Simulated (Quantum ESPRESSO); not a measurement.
# Strain and the band edges of CdTe

Wanted: volume and shear deformation potentials of CdTe, with elastic constants from the same runs.

Method: DFT LDA, scalar-relativistic, plane waves, GBRV ultrasoft pseudopotentials, in Quantum ESPRESSO 7.5.

The database entry behind the starting cell differs from later determinations by our own check (an axis about 1.1 % short against later determinations), so it need not match the best structure at ambient conditions.

## Step 1: Starting point

It takes space group F-43m (No. 216, cubic). The conventional cell has a = 6.410 Å, b = 6.410 Å, c = 6.410 Å, α = 90.00°, β = 90.00°, γ = 90.00°. Nearest to Cd lie 4 Te at 2.78 Å. Nearest to Te lie 4 Cd at 2.78 Å. Farther neighbours and most contacts between anions are not listed.

## Step 2: Ground state

The self-consistent density of the unstrained cell, on which its band runs build.

The input, scf.in:

```
&CONTROL
  calculation = 'scf'
  prefix      = 'x'
  outdir      = './tmp'
  pseudo_dir  = './pseudo'
  tprnfor     = .true.
  tstress     = .true.
/
&SYSTEM
  ibrav       = 0
  nat         = 2
  ntyp        = 2
  ecutwfc     = 40.0
  ecutrho     = 240.0
  occupations = 'fixed'
  nbnd        = 11
/
&ELECTRONS
  conv_thr         = 1.0d-12
  mixing_beta      = 0.7
  electron_maxstep = 100
/
ATOMIC_SPECIES
 Cd    112.4140  Cd.upf
 Te    127.6000  Te.upf
CELL_PARAMETERS angstrom
     0.000000000    3.205000000    3.205000000
     3.205000000    0.000000000    3.205000000
     3.205000000    3.205000000    0.000000000
ATOMIC_POSITIONS crystal
 Cd     0.000000000   0.000000000   0.000000000
 Te     0.250000000   0.250000000   0.250000000
K_POINTS automatic
 8 8 8 0 0 0
```

On the command line:

```console
$ OMP_NUM_THREADS=1 mpirun -n 4 pw.x -nk 4 -in scf.in > scf.out
```

The program printed:

```text
Program PWSCF v.7.5

     This program is part of the open-source Quantum ESPRESSO suite
     for quantum simulation of materials; please cite
         "P. Giannozzi et al., J. Phys.:Condens. Matter 21 395502 (2009);
         "P. Giannozzi et al., J. Phys.:Condens. Matter 29 465901 (2017);
         "P. Giannozzi et al., J. Chem. Phys. 152 154105 (2020);
     in publications or presentations arising from this work. More details at

     Message from routine setup:
[...]
Computing stress (Cartesian axis) and pressure

     negative rho (up, down):  2.137E-02 0.000E+00
          total   stress  (Ry/bohr**3)                   (kbar)     P=        1.55
   0.00001053  -0.00000000  -0.00000000            1.55       -0.00       -0.00
   0.00000000   0.00001053   0.00000000            0.00        1.55        0.00
  -0.00000000  -0.00000000   0.00001053           -0.00       -0.00        1.55

     Writing all to output data dir ./tmp/x.save/ :
     XML data file, charge density, pseudopotentials, collected wavefunctions

   JOB DONE.
[key lines of the parts left out:]
!    total energy              =    -141.11254495 Ry
convergence has been achieved in  13 iterations
```

Elapsed: 6 s, on 4 MPI ranks of Arm Neoverse V2, shared host; peak memory 0.08 GiB.

Numbers from this step:

```
free energy                  : -1919.9340 eV
energy per atom              : -959.9670 eV
volume per atom              : 32.92 Å³
pressure                     : 0.155 GPa
gap on the ground-state mesh : 0.6007 eV
```

At this level the gap is 0.60 eV on the k-mesh of the self-consistent run, which can miss the band edges.

## Step 3: Curvature at the band edges

Central differences along 13 directions give the curvature at each extremum. Two step lengths are used, which the caption names.

The input, bands.in:

```
&CONTROL
  verbosity = 'high'
  calculation = 'bands'
  prefix      = 'x'
  outdir      = './tmp'
  pseudo_dir  = './pseudo'
/
&SYSTEM
  nbnd = 17
  ibrav       = 0
  nat         = 2
  ntyp        = 2
  ecutwfc     = 40.0
  ecutrho     = 240.0
  occupations = 'fixed'
/
&ELECTRONS
  diago_full_acc = .true.
  diago_thr_init = 1.0d-9
  conv_thr         = 1.0d-12
  mixing_beta      = 0.7
  electron_maxstep = 100
/
ATOMIC_SPECIES
 Cd    112.4140  Cd.upf
 Te    127.6000  Te.upf
CELL_PARAMETERS angstrom
     0.000000000    3.205000000    3.205000000
     3.205000000    0.000000000    3.205000000
     3.205000000    3.205000000    0.000000000
ATOMIC_POSITIONS crystal
 Cd     0.000000000   0.000000000   0.000000000
 Te     0.250000000   0.250000000   0.250000000
K_POINTS crystal
 106
   0.000000000  0.000000000  0.000000000 1
   0.000000000  0.004080733  0.004080733 1
   0.004080733  0.000000000  0.004080733 1
   0.004080733  0.004080733  0.000000000 1
   0.002885514  0.002885514  0.005771028 1
  -0.002885514  0.002885514  0.000000000 1
   0.002885514  0.005771028  0.002885514 1
  -0.002885514  0.000000000  0.002885514 1
      [... 98 more points cut here ...]
```

On the command line:

```console
$ OMP_NUM_THREADS=1 mpirun -n 4 pw.x -nk 4 -in bands.in > bands.out
```

The program printed:

```text
[banner, memory and clock lines left out]
Program PWSCF v.7.5

     Atomic positions and unit cell read from directory:
     ./tmp/x.save/

     Message from routine setup:
     using ibrav=0 with symmetry is DISCOURAGED, use correct ibrav instead

     G-vector sticks info

     bravais-lattice index     =            0
     lattice parameter (alat)  =       8.5653  a.u.
     unit-cell volume          =     444.3352 (a.u.)^3
     number of atoms/cell      =            2
     number of atomic types    =            2
     number of electrons       =        18.00
[...]
k = 0.0058-0.0000 0.0000 (  1917 PWs)   bands (ev):

    -6.2523  -3.1146  -3.1146  -3.1146  -2.8239  -2.8239   5.2355   5.2399
[...]
15.4648

          k =-0.0000 0.0058 0.0000 (  1917 PWs)   bands (ev):

[...]
15.4648

          k = 0.0000-0.0000 0.0058 (  1917 PWs)   bands (ev):

[...]
15.4648

     [... levels at further points cut ...]
          k = 0.0125-0.0125-0.0125 (  1917 PWs)   bands (ev):

    -6.2510  -3.1144  -3.1144  -3.1138  -2.8239  -2.8239   5.1706   5.2370
     5.2370   5.9038   9.6800   9.6890   9.6890  12.7314  14.7251  14.7251
    15.4445

     XML data file, pseudopotentials, collected wavefunctions
```

It took 15 s on 4 MPI ranks; peak memory 0.09 GiB.

This step gave:

```yaml
gap: 0.6007 eV
least_direct_gap_at_the_extrema: 0.6007 eV
```

Principal masses from central differences at 0.008 and 0.03 1/Å; none where several bands meet, where no mass tensor could be fitted or where the gap at the point is too small for a parabola; 0.04 and 0.08 1/Å away from Γ, extrapolated to zero step, since the plane-wave count jumps with k. Band extrema:

```
      band  point  k1  k2  k3  valleys in the zone  degeneracy  E - E_VBM (eV)  direct gap there (eV)  m1 (m_e)  m2 (m_e)  m3 (m_e)  DOS mass of one valley (m_e)  conductivity mass (m_e)  non-parabolicity (1/eV)
conduction      Γ   0   0   0                    1           1          0.6007                 0.6007    0.0492    0.0492    0.0492                        0.0492                   0.0492                      1.7
   valence      Γ   0   0   0                    1           3               0                 0.6007         -         -         -                             -                        -                        -
```

The refined gap is 0.601 eV, within a few meV of the value on the ground-state mesh. The valence top is threefold here, which spin–orbit coupling would split.

## Step 4: Ground state of the strained cell: uniform, +1 %

Uniform scaling of the cell gives the volume potentials and the stiffness against it.

The cell differs from the one that the last finished run ended in (a 4.533 → 4.578 Å, b 4.533 → 4.578 Å, c 4.533 → 4.578 Å).

Changes to scf.in since step 2:

```diff
@@ -18,3 +18,3 @@
 &ELECTRONS
-  conv_thr         = 1.0d-12
+  conv_thr         = 1.0d-10
   mixing_beta      = 0.7
@@ -26,5 +26,5 @@
 CELL_PARAMETERS angstrom
-     0.000000000    3.205000000    3.205000000
-     3.205000000    0.000000000    3.205000000
-     3.205000000    3.205000000    0.000000000
+     0.000000000    3.237050000    3.237050000
+     3.237050000    0.000000000    3.237050000
+     3.237050000    3.237050000    0.000000000
 ATOMIC_POSITIONS crystal
@@ -33,2 +33,2 @@
 K_POINTS automatic
- 8 8 8 0 0 0
+ 6 6 6 0 0 0
```

On the command line:

```console
$ OMP_NUM_THREADS=1 mpirun -n 4 pw.x -nk 4 -in scf.in > scf.out
```

The program printed:

```text
[banner, memory and clock lines left out]
Program PWSCF v.7.5

     Message from routine setup:
     using ibrav=0 with symmetry is DISCOURAGED, use correct ibrav instead

     G-vector sticks info

     bravais-lattice index     =            0
     lattice parameter (alat)  =       8.6509  a.u.
     unit-cell volume          =     457.7990 (a.u.)^3
     number of atoms/cell      =            2
     number of atomic types    =            2
     number of electrons       =        18.00
[...]
Total force =     0.000000     Total SCF correction =     0.000000

     Computing stress (Cartesian axis) and pressure

     negative rho (up, down):  2.133E-02 0.000E+00
          total   stress  (Ry/bohr**3)                   (kbar)     P=      -11.56
  -0.00007860  -0.00000000  -0.00000000          -11.56       -0.00       -0.00
  -0.00000000  -0.00007860  -0.00000000           -0.00      -11.56       -0.00
  -0.00000000  -0.00000000  -0.00007860           -0.00       -0.00      -11.56

     XML data file, charge density, pseudopotentials, collected wavefunctions
[key lines of the parts left out:]
!    total energy              =    -141.11173285 Ry
convergence has been achieved in  12 iterations
```

Run time: 3.9 s. Hardware: 4 MPI ranks; peak memory 0.24 GiB.

The run ends at a pressure of -1.16 GPa.

## Step 5: Strained cell: uniform, +1 %

The levels at the band extrema in this cell.

The input, bands.in:

```
&CONTROL
  verbosity = 'high'
  calculation = 'bands'
  prefix      = 'x'
  outdir      = './tmp'
  pseudo_dir  = './pseudo'
/
&SYSTEM
  nbnd = 17
  ibrav       = 0
  nat         = 2
  ntyp        = 2
  ecutwfc     = 40.0
  ecutrho     = 240.0
  occupations = 'fixed'
/
&ELECTRONS
  diago_full_acc = .true.
  diago_thr_init = 1.0d-9
  conv_thr         = 1.0d-10
  mixing_beta      = 0.7
  electron_maxstep = 100
/
ATOMIC_SPECIES
 Cd    112.4140  Cd.upf
 Te    127.6000  Te.upf
CELL_PARAMETERS angstrom
     0.000000000    3.237050000    3.237050000
     3.237050000    0.000000000    3.237050000
     3.237050000    3.237050000    0.000000000
ATOMIC_POSITIONS crystal
 Cd     0.000000000   0.000000000   0.000000000
 Te     0.250000000   0.250000000   0.250000000
K_POINTS crystal
 2
   0.000000000  0.000000000  0.000000000 1
   0.000000000  0.000000000  0.000000000 1
```

On the command line:

```console
$ OMP_NUM_THREADS=1 mpirun -n 4 pw.x -nk 4 -in bands.in > bands.out
```

The program printed:

```text
[banner, memory and clock lines left out]
Program PWSCF v.7.5

     Atomic positions and unit cell read from directory:
     ./tmp/x.save/

     Message from routine setup:
     using ibrav=0 with symmetry is DISCOURAGED, use correct ibrav instead

     Message from routine divide_et_impera:
     suboptimal parallelization: some nodes have no k-points

     G-vector sticks info

     bravais-lattice index     =            0
     lattice parameter (alat)  =       8.6509  a.u.
     unit-cell volume          =     457.7990 (a.u.)^3
     number of atoms/cell      =            2
[...]
Davidson diagonalization with overlap

     Computing kpt #:     1  of     1 on this pool

     ethr =  1.00E-09,  avg # of iterations = 40.0

     End of band structure calculation

          k = 0.0000 0.0000 0.0000 (  1917 PWs)   bands (ev):

    -6.4335  -3.3669  -3.3669  -3.3669  -3.0996  -3.0996   4.8810   4.8810
     4.8810   5.3903   9.3443   9.3443   9.3443  12.2856  14.3508  14.3508
    15.0732

          k = 0.0000 0.0000 0.0000 (  1917 PWs)   bands (ev):

    -6.4335  -3.3669  -3.3669  -3.3669  -3.0996  -3.0996   4.8810   4.8810
     4.8810   5.3903   9.3443   9.3443   9.3443  12.2856  14.3508  14.3508
    15.0732

     XML data file, pseudopotentials, collected wavefunctions
```

It took 1.4 s on 4 MPI ranks; peak memory 0.24 GiB; 5.2 s of CPU time.

From the highest filled level of the list; bands 1 to 9 are filled. Levels at the listed points:

| k1 | k2 | k3 | band 7 (eV) | band 8 (eV) | band 9 (eV) | band 10 (eV) | band 11 (eV) | band 12 (eV) |
| --- | --- | --- | --- | --- | --- | --- | --- | --- |
| 0 | 0 | 0 | 0 | 0 | 0 | 0.5093 | 4.463 | 4.463 |
| 0 | 0 | 0 | 0 | 0 | 0 | 0.5093 | 4.463 | 4.463 |

## Step 6: Ground state of the strained cell: uniform, -1 %

The opposite sign, so that central differences cancel the even orders.

The cell differs from the one that the last finished run ended in (a 4.578 → 4.487 Å, b 4.578 → 4.487 Å, c 4.578 → 4.487 Å).

Changes to scf.in since step 4:

```diff
@@ -26,5 +26,5 @@
 CELL_PARAMETERS angstrom
-     0.000000000    3.237050000    3.237050000
-     3.237050000    0.000000000    3.237050000
-     3.237050000    3.237050000    0.000000000
+     0.000000000    3.172950000    3.172950000
+     3.172950000    0.000000000    3.172950000
+     3.172950000    3.172950000    0.000000000
 ATOMIC_POSITIONS crystal
```

On the command line:

```console
$ OMP_NUM_THREADS=1 mpirun -n 4 pw.x -nk 4 -in scf.in > scf.out
```

The program printed:

```text
[banner, memory and clock lines left out]
Program PWSCF v.7.5

     Message from routine setup:
     using ibrav=0 with symmetry is DISCOURAGED, use correct ibrav instead

     G-vector sticks info

     bravais-lattice index     =            0
     lattice parameter (alat)  =       8.4796  a.u.
     unit-cell volume          =     431.1380 (a.u.)^3
     number of atoms/cell      =            2
     number of atomic types    =            2
     number of electrons       =        18.00
[...]
Total force =     0.000000     Total SCF correction =     0.000000

     Computing stress (Cartesian axis) and pressure

     negative rho (up, down):  2.139E-02 0.000E+00
          total   stress  (Ry/bohr**3)                   (kbar)     P=       17.40
   0.00011831  -0.00000000  -0.00000000           17.40       -0.00       -0.00
  -0.00000000   0.00011831  -0.00000000           -0.00       17.40       -0.00
  -0.00000000  -0.00000000   0.00011831           -0.00       -0.00       17.40

     XML data file, charge density, pseudopotentials, collected wavefunctions
[key lines of the parts left out:]
!    total energy              =    -141.11104063 Ry
convergence has been achieved in  11 iterations
```

Wall time 3.5 s (4 MPI ranks); peak memory 0.24 GiB.

The run ends at a pressure of 1.74 GPa.

## Step 7: Strained cell: uniform, -1 %

Changes to bands.in since step 5:

```diff
@@ -27,5 +27,5 @@
 CELL_PARAMETERS angstrom
-     0.000000000    3.237050000    3.237050000
-     3.237050000    0.000000000    3.237050000
-     3.237050000    3.237050000    0.000000000
+     0.000000000    3.172950000    3.172950000
+     3.172950000    0.000000000    3.172950000
+     3.172950000    3.172950000    0.000000000
 ATOMIC_POSITIONS crystal
```

On the command line:

```console
$ OMP_NUM_THREADS=1 mpirun -n 4 pw.x -nk 4 -in bands.in > bands.out
```

The program printed:

```text
[banner, memory and clock lines left out]
Program PWSCF v.7.5

     Atomic positions and unit cell read from directory:
     ./tmp/x.save/

     Message from routine setup:
     using ibrav=0 with symmetry is DISCOURAGED, use correct ibrav instead

     Message from routine divide_et_impera:
     suboptimal parallelization: some nodes have no k-points

     G-vector sticks info

     bravais-lattice index     =            0
     lattice parameter (alat)  =       8.4796  a.u.
     unit-cell volume          =     431.1380 (a.u.)^3
     number of atoms/cell      =            2
[...]
Davidson diagonalization with overlap

     Computing kpt #:     1  of     1 on this pool

     ethr =  1.00E-09,  avg # of iterations = 42.0

     End of band structure calculation

          k = 0.0000 0.0000 0.0000 (  1837 PWs)   bands (ev):

    -6.0567  -2.8576  -2.8576  -2.8576  -2.5425  -2.5425   5.6254   5.6254
     5.6254   6.3140  10.0381  10.0381  10.0381  13.1545  15.2168  15.2168
    15.8699

          k = 0.0000 0.0000 0.0000 (  1837 PWs)   bands (ev):

    -6.0567  -2.8576  -2.8576  -2.8576  -2.5425  -2.5425   5.6254   5.6254
     5.6254   6.3140  10.0381  10.0381  10.0381  13.1545  15.2168  15.2168
    15.8699

     XML data file, pseudopotentials, collected wavefunctions
```

Elapsed: 1.4 s, on 4 MPI ranks; peak memory 0.24 GiB; 5.3 s of CPU time.

From the highest filled level of the list; bands 1 to 9 are filled. Levels at the listed points:

```
k1  k2  k3  band 7 (eV)  band 8 (eV)  band 9 (eV)  band 10 (eV)  band 11 (eV)  band 12 (eV)
 0   0   0            0            0            0        0.6886         4.413         4.413
 0   0   0            0            0            0        0.6886         4.413         4.413
```

## Step 8: Ground state of the strained cell: along z, +1 %

A stretch along z lowers the symmetry: it can split degenerate edges and shift valleys on the z axis against those on x and y.

The cell differs from the one that the last finished run ended in (a 4.487 → 4.555 Å, b 4.487 → 4.555 Å, c 4.487 → 4.533 Å, γ 60.0 → 59.7°).

Changes to scf.in since step 6:

```diff
@@ -26,5 +26,5 @@
 CELL_PARAMETERS angstrom
-     0.000000000    3.172950000    3.172950000
-     3.172950000    0.000000000    3.172950000
-     3.172950000    3.172950000    0.000000000
+     0.000000000    3.205000000    3.237050000
+     3.205000000    0.000000000    3.237050000
+     3.205000000    3.205000000    0.000000000
 ATOMIC_POSITIONS crystal
```

On the command line:

```console
$ OMP_NUM_THREADS=1 mpirun -n 4 pw.x -nk 4 -in scf.in > scf.out
```

The program printed:

```text
[banner, memory and clock lines left out]
Program PWSCF v.7.5

     Message from routine setup:
     using ibrav=0 with symmetry is DISCOURAGED, use correct ibrav instead

     G-vector sticks info

     bravais-lattice index     =            0
     lattice parameter (alat)  =       8.6082  a.u.
     unit-cell volume          =     448.7785 (a.u.)^3
     number of atoms/cell      =            2
     number of atomic types    =            2
     number of electrons       =        18.00
[...]
Total force =     0.000000     Total SCF correction =     0.000000

     Computing stress (Cartesian axis) and pressure

     negative rho (up, down):  2.136E-02 0.000E+00
          total   stress  (Ry/bohr**3)                   (kbar)     P=       -2.95
  -0.00001579  -0.00000000  -0.00000000           -2.32       -0.00       -0.00
  -0.00000000  -0.00001579   0.00000000           -0.00       -2.32        0.00
   0.00000000   0.00000000  -0.00002863            0.00        0.00       -4.21

     XML data file, charge density, pseudopotentials, collected wavefunctions
[key lines of the parts left out:]
!    total energy              =    -141.11205110 Ry
convergence has been achieved in  11 iterations
```

Wall time 5.4 s (4 MPI ranks); peak memory 0.24 GiB.

The run ends at a pressure of -0.29 GPa.

## Step 9: Strained cell: along z, +1 %

Changes to bands.in since step 7:

```diff
@@ -27,5 +27,5 @@
 CELL_PARAMETERS angstrom
-     0.000000000    3.172950000    3.172950000
-     3.172950000    0.000000000    3.172950000
-     3.172950000    3.172950000    0.000000000
+     0.000000000    3.205000000    3.237050000
+     3.205000000    0.000000000    3.237050000
+     3.205000000    3.205000000    0.000000000
 ATOMIC_POSITIONS crystal
```

On the command line:

```console
$ OMP_NUM_THREADS=1 mpirun -n 4 pw.x -nk 4 -in bands.in > bands.out
```

The program printed:

```text
[banner, memory and clock lines left out]
Program PWSCF v.7.5

     Atomic positions and unit cell read from directory:
     ./tmp/x.save/

     Message from routine setup:
     using ibrav=0 with symmetry is DISCOURAGED, use correct ibrav instead

     Message from routine divide_et_impera:
     suboptimal parallelization: some nodes have no k-points

     G-vector sticks info

     bravais-lattice index     =            0
     lattice parameter (alat)  =       8.6082  a.u.
     unit-cell volume          =     448.7785 (a.u.)^3
     number of atoms/cell      =            2
[...]
Davidson diagonalization with overlap

     Computing kpt #:     1  of     1 on this pool

     ethr =  1.00E-09,  avg # of iterations = 71.0

     End of band structure calculation

          k = 0.0000 0.0000 0.0000 (  1917 PWs)   bands (ev):

    -6.3100  -3.2013  -3.1989  -3.1989  -2.9184  -2.9161   5.0980   5.1334
     5.1334   5.6897   9.5692   9.5692   9.5729  12.5680  14.5547  14.7062
    15.2174

          k = 0.0000 0.0000 0.0000 (  1917 PWs)   bands (ev):

    -6.3100  -3.2013  -3.1989  -3.1989  -2.9184  -2.9161   5.0980   5.1334
     5.1334   5.6897   9.5692   9.5692   9.5729  12.5680  14.5547  14.7062
    15.2174

     XML data file, pseudopotentials, collected wavefunctions
```

The job ended after 1.5 s (4 MPI ranks; peak memory 0.24 GiB; 5.6 s of CPU time).

From the highest filled level of the list; bands 1 to 9 are filled. Levels at the listed points:

| k1 | k2 | k3 | band 7 (eV) | band 8 (eV) | band 9 (eV) | band 10 (eV) | band 11 (eV) | band 12 (eV) |
| --- | --- | --- | --- | --- | --- | --- | --- | --- |
| 0 | 0 | 0 | -0.0354 | 0 | 0 | 0.5562 | 4.436 | 4.436 |
| 0 | 0 | 0 | -0.0354 | 0 | 0 | 0.5562 | 4.436 | 4.436 |

[end of part 1 of 2]

[Launcher and loader lines and one remark on files are left out of these logs.]

[Logs are printed without paths, hosts, clocks, repeated set-up lines and the standing remarks that a program may print on its own settings, such as how far it seeks lower states.]

[Hosts, paths, dates, database ids (printed as entryN), source tags and the programs' standing remarks are cut or masked in the printed files.]
